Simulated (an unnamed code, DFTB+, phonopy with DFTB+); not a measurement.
# KCdF3 (Pm-3m): cheap methods against DFT phonons

Wanted: phonons of KCdF3 (Pm-3m) from tight binding beside DFT, with their cost.

Main program and level: unnamed code; DFT LDA, scalar-relativistic, plane waves, PAW (first level).

### Step 1. The structure

Symmetry: Pm-3m, No. 221, cubic system. Conventional cell: a = 4.382 Å, b = 4.382 Å, c = 4.382 Å, α = 90.00°, β = 90.00°, γ = 90.00°. Nearest to K lie 12 F at 3.10 Å. Cd has 6 F at 2.19 Å nearest. Nearest to F lie 2 Cd at 2.19 Å and 4 K at 3.10 Å. Farther neighbours and most contacts between anions are not listed.

### Step 2. A probe with smearing

A cheap run with smearing and empty bands tells whether the crystal has a gap, which sets the smearing width and the k meshes later on.

Input file input.yaml:

```yaml
crystal:
  lattice:
    - [4.38208902, 0.0, 0.0]
    - [0.0, 4.38208902, 0.0]
    - [0.0, 0.0, 4.38208902]
  atoms:
    - { symbol: K, position: [0.0, 0.0, 0.0] }
    - { symbol: Cd, position: [0.5, 0.5, 0.5] }
    - { symbol: F, position: [0.0, 0.5, 0.5] }
    - { symbol: F, position: [0.5, 0.0, 0.5] }
    - { symbol: F, position: [0.5, 0.5, 0.0] }
kpoints:
  mp_grid: { grid: [4, 4, 4] }
hamiltonian:
  xc: lda
scf:
  occupations: { method: gaussian, width: 0.1 }
output:
  forces: true
  stress: true
  eigenvalues: true
```

Started as:

```console
> dft run input.yaml --threads 2 --pin off --max-ram 5120MiB --backend cpu --events-out ev --progress --plain --runs-dir out
```

Numbers of over 12 decimals in the logs are rounded to 6 here.

Log:

```text
Engine: dft, x86_64-unknown-linux-gnu
Pseudopotentials: kind: paw
Pseudopotential: K, paw, valence charge 9, recommended cutoff 420 eV (normal), K.paw
Pseudopotential: Cd, paw, valence charge 20, recommended cutoff 420 eV (normal), Cd.paw
Pseudopotential: F, paw, valence charge 7, recommended cutoff 420 eV (normal), F.paw
Functional definition: SPW92
  exchange = slater_x
  correlation = pw_c
Crystal: 5 atoms, lattice volume = 84.148 Å³
Basis set: ecut = 420 eV, 1647 PW (Γ)
Bands: 30, of which v1, the nominal top of the filled ones, is band 25 counted from 1 (24 counted from 0)
Symmetry: 48 space group operations
Space group: Pm-3m (ITA 221), of the structure as read, at distance tolerance 4.4e-5 Å
k-points: 10 of 64
Non-local potential: K, projectors of the file, l = 0: 3, l = 1: 2, l = 2: 2
Non-local potential: Cd, projectors of the file, l = 0: 3, l = 1: 2, l = 2: 2, l = 3: 1
[...]
Σ components = -11998.983350   (vs F -11998.983350, Δ=0.00e0)
--- Forces (eV/Å), atoms counted from 1 ---
  atom   1  K     -0.00000000     0.00000000    -0.00000000
  atom   2  Cd     0.00000000     0.00000000     0.00000000
  atom   3  F      0.00000000     0.00000000     0.00000000
  atom   4  F      0.00000000    -0.00000000     0.00000000
  atom   5  F      0.00000000    -0.00000000     0.00000000
  max |Σ_I F_I| component: 8.38e-29 eV/Å
--- Stress (GPa, compression-positive) ---
       -3.529055       0.000000       0.000000
        0.000000      -3.529055       0.000000
        0.000000       0.000000      -3.529055
  P = ⅓ Tr σ = -3.5291 GPa (-35.291 kbar)
--- Band table (eV; the first three rows and the last of 10) ---
  k-point 0: bands = [... 21 lower, 1.7979, 1.8552, 1.8552, 1.8552, 6.4678, 11.6700, 11.6700, 11.9774]
  k-point 1: bands = [... 21 lower, 1.8016, 1.8016, 1.9221, 1.9221, 7.4612, 11.4133, 12.0218, 12.6270]
  k-point 2: bands = [... 21 lower, 1.7840, 1.8945, 2.0166, 2.0166, 9.0463, 10.3171, 12.4053, 13.4487]
  k-point 9: bands = [... 21 lower, 2.2262, 2.2262, 3.6580, 3.6580, 11.1459, 11.1459, 11.1459, 12.2982]
[key lines of the parts left out:]
SCF converged after 7 iterations
Free energy (F): -11998.983350 eV
Fermi energy:    5.066814 eV
```

The job ended after 0.69 s (2 threads of Intel Xeon Platinum 8375C at 2.90GHz (Ice Lake), shared host; peak memory 0.38 GiB).

Worked out from the results:

```yaml
pressure: -3.529 GPa
gap_on_the_k_mesh: 2.810 eV
volume_per_atom: 16.83 Å³
```

A gap of 2.8 eV opens on this mesh, so the crystal is taken as an insulator; the start stands at -3.5 GPa.

### Step 3. Relaxing the cell and atoms

Harmonic phonons need atoms free of forces, and the cell at zero pressure is wanted, so the reference level first brings cell and atoms to rest.

input.yaml, the sections that differ from step 2:

```yaml
kpoints:
  mp_grid: { grid: [6, 6, 6] }
scf:
  occupations: { method: gaussian, width: 0.02 }
output:
  forces: true
  stress: true
  eigenvalues: true
  write_density: true
  write_potential: true
  elf: true
  volumetric_format: npy
relax:
  adjacent_minimum: "off"
  f_tol: 0.005
  max_steps: 80
  cell: { stress_tol: 0.05 }
# crystal, hamiltonian: as in step 2
```

Log:

```text
[...]
Crystal: 5 atoms, lattice volume = 84.148 Å³
Basis set: ecut = 420 eV, 1647 PW (Γ)
Bands: 30, of which v1, the nominal top of the filled ones, is band 25 counted from 1 (24 counted from 0)
Symmetry: 48 space group operations
[...]
k-points: 20 of 216
[...]
SCF iter   1: F=—  HF=-11999.046282 eV  |F-HF|=—  |Δ(HF+E_count)|=         —  Δρ=1.88e-2  dr2=2.17e-1  ethr=1.77e-3  ⟨swp⟩=6.1  Hψ=2498  notcnv=0
[...]
SCF iter   7: F=-11998.982832 eV  HF=-11998.982832 eV  |F-HF|=7.61e-9  |Δ(HF+E_count)|=   6.90e-8  Δρ=5.42e-6  dr2=3.85e-8  ethr=2.00e-10  ⟨swp⟩=11.2  Hψ=3930  notcnv=0
SCF 1 converged in 7 iterations: F = -11998.982832 eV  dr2 = 3.85e-8
[...]
relax step   1: F+E_penalty+E_count = -11998.98283194 eV  Δ(F+E_penalty+E_count) = +0.000e0 eV  max|allowed force component| = 2.422e-29 eV/Å  Δτ_max = 0.0000 Å  P = -3.530 GPa  Ω = 84.148 Å³  (7 SCF iters, dr2 threshold 1.00e-7 eV, accepted)
[...]
relax step   2: F+E_penalty+E_count = -11999.04545108 eV  Δ(F+E_penalty+E_count) = -6.262e-2 eV  max|allowed force component| = 1.747e-29 eV/Å  Δτ_max = 0.0000 Å  P = -0.210 GPa  Ω = 80.262 Å³  energy of the carried Pulay correction = +1.565e-2 eV  (6 SCF iters, dr2 threshold 5.00e-7 eV, accepted)
[...]
relax step   4: F+E_penalty+E_count = -11999.03429710 eV  Δ(F+E_penalty+E_count) = +1.226e-2 eV  max|allowed force component| = 1.161e-29 eV/Å  Δτ_max = 0.0000 Å  P = -0.293 GPa  Ω = 80.028 Å³  stress off target by 2.93e-1 GPa  SCF on the basis re-selected at this cell (its energy is not comparable with the rows above)  (6 SCF iters)
[...]
relax step   6: F+E_penalty+E_count = -11999.03476509 eV  Δ(F+E_penalty+E_count) = +9.981e-4 eV  max|allowed force component| = 1.400e-28 eV/Å  Δτ_max = 0.0000 Å  P = -0.019 GPa  Ω = 79.732 Å³  stress off target by 1.94e-2 GPa  SCF on the basis re-selected at this cell (its energy is not comparable with the rows above)  (6 SCF iters)
[...]
SCF converged after 6 iterations
Free energy (F): -11999.034765 eV
[...]
Internal energy: -11999.034765 eV  (E = F + TS)
E sigma→0 (E₀):  -11999.034765 eV
Fermi energy:    5.907294 eV
[...]
--- Stress (GPa, compression-positive) ---
       -0.019439       0.000000      -0.000000
        0.000000      -0.019439       0.000000
       -0.000000       0.000000      -0.019439
  P = ⅓ Tr σ = -0.0194 GPa (-0.194 kbar)
--- Band table (eV; the first three rows and the last of 20) ---
  k-point 0: bands = [... 21 lower, 2.2624, 2.3421, 2.3421, 2.3421, 7.3186, 12.2567, 12.2567, 12.9425, ... 1 higher]
  k-point 1: bands = [... 21 lower, 2.2780, 2.3257, 2.3781, 2.3781, 7.8043, 12.3281, 12.4416, 13.1101, ... 1 higher]
  k-point 2: bands = [... 21 lower, 2.2647, 2.4995, 2.4995, 2.5065, 9.0043, 11.8723, 12.8338, 14.0267, ... 1 higher]
  k-point 19: bands = [... 21 lower, 2.7316, 2.7316, 4.4959, 4.4959, 11.8623, 11.8623, 11.8623, 13.4672, ... 1 higher]
--- Relaxed structure (4 steps of the walk, 4 accepted, 2 SCFs on fresh bases) ---
  F+E_penalty+E_count = -11999.03476509 eV   max|allowed force component| = 1.400e-28 eV/Å   (the final SCF, on the basis selected at the relaxed cell)
  cell:  # Å, volume = 79.7320 Å³
    - [4.304052, 0, 0]
    - [0, 4.304052, 0.0]
    - [0, 0, 4.304052]
  atoms:
    - { symbol: K, position: [0, 0, 0] }
    - { symbol: Cd, position: [0.500000, 0.500000, 0.500000] }
    - { symbol: F, position: [0, 0.500000, 0.500000] }
    - { symbol: F, position: [0.500000, 0, 0.500000] }
    - { symbol: F, position: [0.500000, 0.500000, 0] }
```

Run time: 8.1 s. Hardware: 2 threads; peak memory 0.45 GiB; 15 s of CPU time.

The steps of the relaxation:

```
step  energy less that of the first step (eV)  largest force component (eV/Å)  pressure (GPa)  volume (Å³)
   1                                   0.0000                          0.0000           -3.53        84.15
   2                                  -0.0626                          0.0000           -0.21        80.26
   3                                  -0.0637                          0.0000            0.02        80.03
  4*                                  -0.0515                          0.0000           -0.29        80.03
   5                                  -0.0529                          0.0000            0.00        79.73
  6*                                  -0.0519                          0.0000           -0.02        79.73
```

Relaxation steps marked * repeat the geometry before them on a plane-wave basis chosen anew for their cell, so energy and pressure can jump there.

The run keeps the 48 symmetry operations that it works with, so distortions that break them were not tested.

```csv
"conventional cell, symmetrised",before,after,change
a (Å),4.382,4.304,-1.8 %
b (Å),4.382,4.304,-1.8 %
c (Å),4.382,4.304,-1.8 %
volume (Å³/atom),16.83,15.95,-5.2 %
```

Final coordinates:

```xyz
5
Lattice="4.3041 0.0000 0.0000 0.0000 4.3041 0.0000 0.0000 0.0000 4.3041" Properties=species:S:1:pos:R:3 pbc="T T T"
K     0.0000    0.0000    0.0000
Cd    2.1520    2.1520    2.1520
F     0.0000    2.1520    2.1520
F     2.1520    0.0000    2.1520
F     2.1520    2.1520    0.0000
```

Numbers from this step:

- pressure: -0.01944 GPa
- gap on the k-mesh: 2.823 eV
- volume per atom: 15.95 Å³

### Step 4. Tight relaxation

Linear response wants forces and stress near zero, so the relaxation is tightened. Mesh or smearing change with it, which can move the cell a little.

Input file input.yaml:

```yaml
crystal:
  lattice:
    - [4.3040520586, 0.0, 0.0]
    - [0.0, 4.3040520586, 0.0]
    - [0.0, 0.0, 4.3040520586]
  atoms:
    - { symbol: K, position: [0.0, 0.0, 0.0] }
    - { symbol: Cd, position: [0.5, 0.5, 0.5] }
    - { symbol: F, position: [0.0, 0.5, 0.5] }
    - { symbol: F, position: [0.5, 0.0, 0.5] }
    - { symbol: F, position: [0.5, 0.5, 0.0] }
kpoints:
  mp_grid: { grid: [8, 8, 8] }
hamiltonian:
  xc: lda
scf:
  occupations: { method: fixed }
output:
  forces: true
  stress: true
  eigenvalues: true
relax:
  adjacent_minimum: "off"
  f_tol: 0.001
  max_steps: 60
  cell: { stress_tol: 0.01 }
```

Log:

```text
[...]
Crystal: 5 atoms, lattice volume = 79.732 Å³
Basis set: ecut = 420 eV, 1551 PW (Γ)
Bands: 30, of which v1, the nominal top of the filled ones, is band 25 counted from 1 (24 counted from 0)
Symmetry: 48 space group operations
[...]
k-points: 35 of 512
[...]
SCF iter   1: F=—  HF=-11999.097505 eV  |F-HF|=—  |Δ(HF+E_count)|=         —  Δρ=1.92e-2  dr2=2.12e-1  ethr=1.77e-3  ⟨swp⟩=4.5  Hψ=3669  notcnv=0  defer=82
[...]
SCF iter   7: F=-11999.034654 eV  HF=-11999.034654 eV  |F-HF|=4.42e-9  |Δ(HF+E_count)|=   2.87e-8  Δρ=5.15e-6  dr2=3.22e-8  ethr=2.00e-10  ⟨swp⟩=9.1  Hψ=4822  notcnv=0
SCF 1 converged in 7 iterations: F = -11999.034654 eV  dr2 = 3.22e-8
[...]
relax step   1: F+E_penalty+E_count = -11999.03465359 eV  Δ(F+E_penalty+E_count) = +0.000e0 eV  max|allowed force component| = 1.281e-28 eV/Å  Δτ_max = 0.0000 Å  P = -0.019 GPa  Ω = 79.732 Å³  (7 SCF iters, dr2 threshold 1.00e-7 eV, accepted)
[...]
relax step   2: F+E_penalty+E_count = -11999.03472496 eV  Δ(F+E_penalty+E_count) = -7.137e-5 eV  max|allowed force component| = 1.031e-28 eV/Å  Δτ_max = 0.0000 Å  P = -0.001 GPa  Ω = 79.715 Å³  energy of the carried Pulay correction = +7.026e-5 eV  (5 SCF iters, dr2 threshold 8.91e-10 eV, accepted)
[...]
relax step   3: F+E_penalty+E_count = -11999.03472496 eV  Δ(F+E_penalty+E_count) = -5.093e-11 eV  max|allowed force component| = 9.750e-29 eV/Å  Δτ_max = 0.0000 Å  P = -0.003 GPa  Ω = 79.715 Å³  stress off target by 2.85e-3 GPa  SCF on the basis re-selected at this cell (its energy is not comparable with the rows above)  (8 SCF iters)
basis re-selected at this cell: Δ(F+E_penalty+E_count) = -5.093e-11 eV, ΔP = -0.002 GPa vs the last step (what re-selecting the basis moved, of the pressure what is left beyond the Pulay correction that the steps carried, after the strain that the cell walked since its last selection, with what the two solves' SCF thresholds leave and, on support functions, any second-order correction that the steps lacked; it is no  [...]
SCF converged after 8 iterations
Free energy (F): -11999.034725 eV
[...]
Internal energy: -11999.034725 eV  (E = F + TS)
E sigma→0 (E₀):  -11999.034725 eV
Fermi energy:    4.499359 eV
[...]
--- Stress (GPa, compression-positive) ---
       -0.002846      -0.000000       0.000000
       -0.000000      -0.002846       0.000000
        0.000000       0.000000      -0.002846
  P = ⅓ Tr σ = -0.0028 GPa (-0.028 kbar)
--- Band table (eV; the first three rows and the last of 35) ---
  k-point 0: bands = [... 21 lower, 2.2644, 2.3441, 2.3441, 2.3441, 7.3221, 12.2592, 12.2592, 12.9465, ... 1 higher]
  k-point 1: bands = [... 21 lower, 2.2775, 2.3270, 2.3612, 2.3612, 7.6013, 12.3259, 12.3667, 13.0215, ... 1 higher]
  k-point 2: bands = [... 21 lower, 2.2757, 2.3851, 2.4377, 2.4377, 8.3520, 12.2007, 12.6361, 13.4731, ... 1 higher]
  k-point 34: bands = [... 21 lower, 2.7337, 2.7337, 4.4994, 4.4994, 11.8653, 11.8653, 11.8653, 13.4720, ... 1 higher]
--- Relaxed structure (2 steps of the walk, 2 accepted, 1 SCFs on fresh bases) ---
[...]
cell:  # Å, volume = 79.7147 Å³
    - [4.303741, 0, 0]
    - [0, 4.303741, 0]
    - [0, 0, 4.303741]
  atoms:
    - { symbol: K, position: [0, 0, 0] }
    - { symbol: Cd, position: [0.500000, 0.500000, 0.500000] }
    - { symbol: F, position: [0, 0.500000, 0.500000] }
    - { symbol: F, position: [0.500000, 0, 0.500000] }
    - { symbol: F, position: [0.500000, 0.500000, 0] }
```

Elapsed: 5.9 s, on 2 threads; peak memory 0.46 GiB; 11 s of CPU time.

Little changed from the start: no atom moved by 0.005 Å and no cell edge by 0.1 %.

Worked out from the results:

```
pressure        : -0.002846 GPa
volume per atom : 15.94 Å³
```

The pressure is down to 0.003 GPa, small enough for phonons.

(Part 1 of 4 ends here.)

[Host names and launcher messages were left out of these logs when they were recorded.]

[Logs are printed without paths, hosts, clocks, repeated set-up lines and the standing remarks that a program may print on its own settings, such as how far it seeks lower states.]

[Hosts, paths, dates, database ids (printed as entryN), source tags and the programs' standing remarks are cut or masked in the printed files.]
